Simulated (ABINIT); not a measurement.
Two runs on CsPbCl3 (Pm-3m).

```
Cs Pb Cl
1.0
     5.60500    0.00000    0.00000
     0.00000    5.60500    0.00000
     0.00000    0.00000    5.60500
Cs Pb Cl
1 1 3
Direct
  0.00000 0.00000 0.00000
  0.50000 0.50000 0.50000
  0.50000 0.50000 0.00000
  0.00000 0.50000 0.50000
  0.50000 0.00000 0.50000
```

The cell and positions come from the Crystallography Open Database and are kept as given unless a step says otherwise. Spin-orbit coupling is left out unless a run names it.

The first (ABINIT, G0W0 on PBE, norm-conserving files, 2×2×2 mesh, 158 bands, screening to 108.8 eV, Godby-Needs plasmon pole) moved the gap on the mesh from 1.93 eV to 3.17 eV.

**Question.** What gap does the second give (ABINIT, QSGW on PBE, norm-conserving files, 2×2×2 mesh, 158 bands, screening to 108.8 eV, Godby-Needs plasmon pole, carried to self-consistency)?

3.81 eV, that is +0.64 eV from the first. Updating levels and orbitals weakens the screening, and without vertex terms the gap overshoots.

The 2×2×2 mesh is coarse for this cell, which bears on the long-range parts of exchange and screening.

Where an edge is built on 6p states of lead, bismuth or thallium, scalar-relativistic gaps usually stand too wide, by a few tenths to over one eV.

Measured cost of this study's runs, whether or not they are used above (ABINIT, PBE, CsPbCl3, 5 atoms, cutoff 32 Ha), all on 8 MPI ranks of Intel Xeon Platinum 8259CL at 2.50GHz (Skylake/Cascade Lake), shared host:

| run | k-mesh | bands | screening cutoff | frequencies | runs | wall time |
| --- | --- | --- | --- | --- | --- | --- |
| SCF | 4×4×4 | – | – | – | 1 | 74 s |
| states at fixed density | 2×2×2 | 172 | – | – | 1 | 2.3 min |
| screening | 2×2×2 | 158 | 4 Ha | plasmon pole | 1 | 56 s |
| G0W0 self-energy | 2×2×2 | 158 | 4 Ha | plasmon pole | 1 | 38 s |
| QSGW self-energy, one cycle | 2×2×2 | 158 | 4 Ha | plasmon pole | 5 | 5 to 5.1 min each |
| screening, one cycle | 2×2×2 | 158 | 4 Ha | plasmon pole | 8 | 26 to 38 s each |

Each time is that of one step. Some steps read the files of earlier runs, which need not all be listed here.

[Paths, hosts, dates, memory and timing lines, banners, echoed tables and standing remarks are left out of the program output.]

[Logs are printed without paths, hosts, clocks, repeated set-up lines and the standing remarks that a program may print on its own settings, such as how far it seeks lower states.]

[Runs of the session that timed out or met a known fault of the program may be left out.]

[Hosts, paths, dates, database ids (printed as entryN), source tags and the programs' standing remarks are cut or masked in the printed files.]

[G0W0 gaps are taken among the corrected bands and points alone; a level outside them can change the order at an edge.]

[Where the unnamed code stands beside ABINIT at settings called matched, ABINIT's density can come from a denser mesh and the files from another edition; pairs whose starting gaps differed by over 0.03 eV were left out, so agreement reads better than it is.]
